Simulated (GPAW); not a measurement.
Consider KAgF3 (Cmmm).

```cif
data_structure
_symmetry_space_group_name_H-M 'P 1'
_symmetry_Int_Tables_number 1
_cell_length_a 4.4040
_cell_length_b 4.4040
_cell_length_c 4.1500
_cell_angle_alpha 90.000
_cell_angle_beta 90.000
_cell_angle_gamma 90.773
_cell_volume 80.48
loop_
_atom_site_label
_atom_site_type_symbol
_atom_site_fract_x
_atom_site_fract_y
_atom_site_fract_z
_atom_site_occupancy
Ag1 Ag 0.50000 0.50000 0.00000 1
K2 K 0.00000 0.00000 0.50000 1
F3 F 0.50000 0.50000 0.50000 1
F4 F 0.00000 0.50000 0.00000 1
F5 F 0.50000 0.00000 0.00000 1
```

Absorber: atom 3, with 2 Ag at 2.08 Å (linear, site symmetry mmm). Method: GPAW, PBE, excited-electron core hole (neutral cell), 10-atom cell with 6.1 Å between holes, 5×5×5 k points, dipole transitions, Gaussian full width 0.9 eV up to 4 eV, rising linearly to 3.5 eV at 25 eV.

Question: Where do the maxima of the F K edge fall?

Main maxima up to 24 eV above the zero (height): 0.1 eV (0.60), 6.3 eV (2.20) and 17.3 eV (1.56). A K edge sees empty p states on the absorber. The total-energy difference is 691.78 eV. One term is added: -9.97 eV, since the hole is spin-paired here and a spin-polarised one costs that much less in the free atom (computed apart). The photon energy is then 681.81 eV. The functional leaves an error of a few eV in such absolute values.

The F K spectrum (energy from the lowest empty level; intensity scaled to a mean of 1 over the first 20 eV; polarised curves are means over the symmetry-equivalent atoms):

```csv
E (eV),isotropic,ε ∥ x,ε ∥ y,ε ∥ z
-2.0,0.00,0.00,0.00,0.00
-1.0,0.01,0.00,0.00,0.04
0.0,0.59,0.00,0.00,1.75
1.0,0.04,0.00,0.00,0.12
2.0,0.03,0.02,0.02,0.05
3.0,0.19,0.10,0.10,0.35
4.0,0.56,0.24,0.24,1.20
5.0,1.47,0.76,0.77,2.86
6.0,2.13,2.36,2.41,1.61
7.0,1.91,2.24,2.14,1.34
8.0,1.56,1.18,1.10,2.40
9.0,1.43,1.04,1.02,2.23
10.0,1.11,1.09,1.07,1.17
11.0,0.93,0.86,0.86,1.07
12.0,0.89,0.57,0.56,1.54
13.0,0.63,0.35,0.37,1.19
14.0,0.50,0.39,0.44,0.67
15.0,0.72,0.80,0.91,0.45
16.0,1.21,1.55,1.70,0.39
17.0,1.54,2.05,2.11,0.48
18.0,1.44,1.91,1.81,0.59
19.0,1.04,1.33,1.20,0.58
20.0,0.70,0.84,0.78,0.48
21.0,0.59,0.69,0.67,0.42
22.0,0.70,0.79,0.78,0.53
23.0,0.93,1.02,0.99,0.77
24.0,1.20,1.30,1.24,1.05
25.0,1.40,1.50,1.45,1.26
26.0,1.48,1.56,1.56,1.33
27.0,1.46,1.52,1.57,1.30
28.0,1.45,1.45,1.56,1.34
29.0,1.50,1.39,1.50,1.60
30.0,1.58,1.31,1.39,2.04
31.0,1.62,1.21,1.25,2.41
32.0,1.59,1.16,1.17,2.44
```

The primitive cell holds an odd number of electrons, so a spin-paired run has to come out metallic; that is right for a metal, but some such compounds are magnetic or distorted insulators. The crystal has 2 inequivalent F sites and not all are shown here, while a measurement adds them all. The holes are only 6.1 Å apart, so the shape is probably not converged with cell size; no larger cell was run here. The mesh is coarse (0.29 Å⁻¹ between points), so small maxima may be mesh ripples. The structure is a published determination, not relaxed.

Run times and hardware (GPAW, PBE, KAgF3, cutoff 500 eV), all on 4 MPI ranks of Arm Neoverse V1, shared host:

| run | atoms | k-mesh | spectrum's k-mesh | empty bands | core hole | wall time |
| --- | --- | --- | --- | --- | --- | --- |
| SCF | 5 | 6×6×6 | – | – | – | 20 s |
| core-level spectrum | 10 | 4×4×4 | 5×5×5 | 99 | XCH | 98 s |

[Banner, clock and machine lines of the logs are left out without a mark of their own.]

[Logs are printed without paths, hosts, clocks, repeated set-up lines and the standing remarks that a program may print on its own settings, such as how far it seeks lower states.]

[Hosts, paths, dates, database ids (printed as entryN), source tags and the programs' standing remarks are cut or masked in the printed files.]

[Lists of maxima count a maximum above −3 eV only where it reaches 4 % of the highest in the window and stands out from its surroundings by 2 % of it (1.5 % where it reaches 55 %); shoulders and weaker maxima are passed over, and of the rest the first, up to two pre-edge ones and the few strongest are named.]
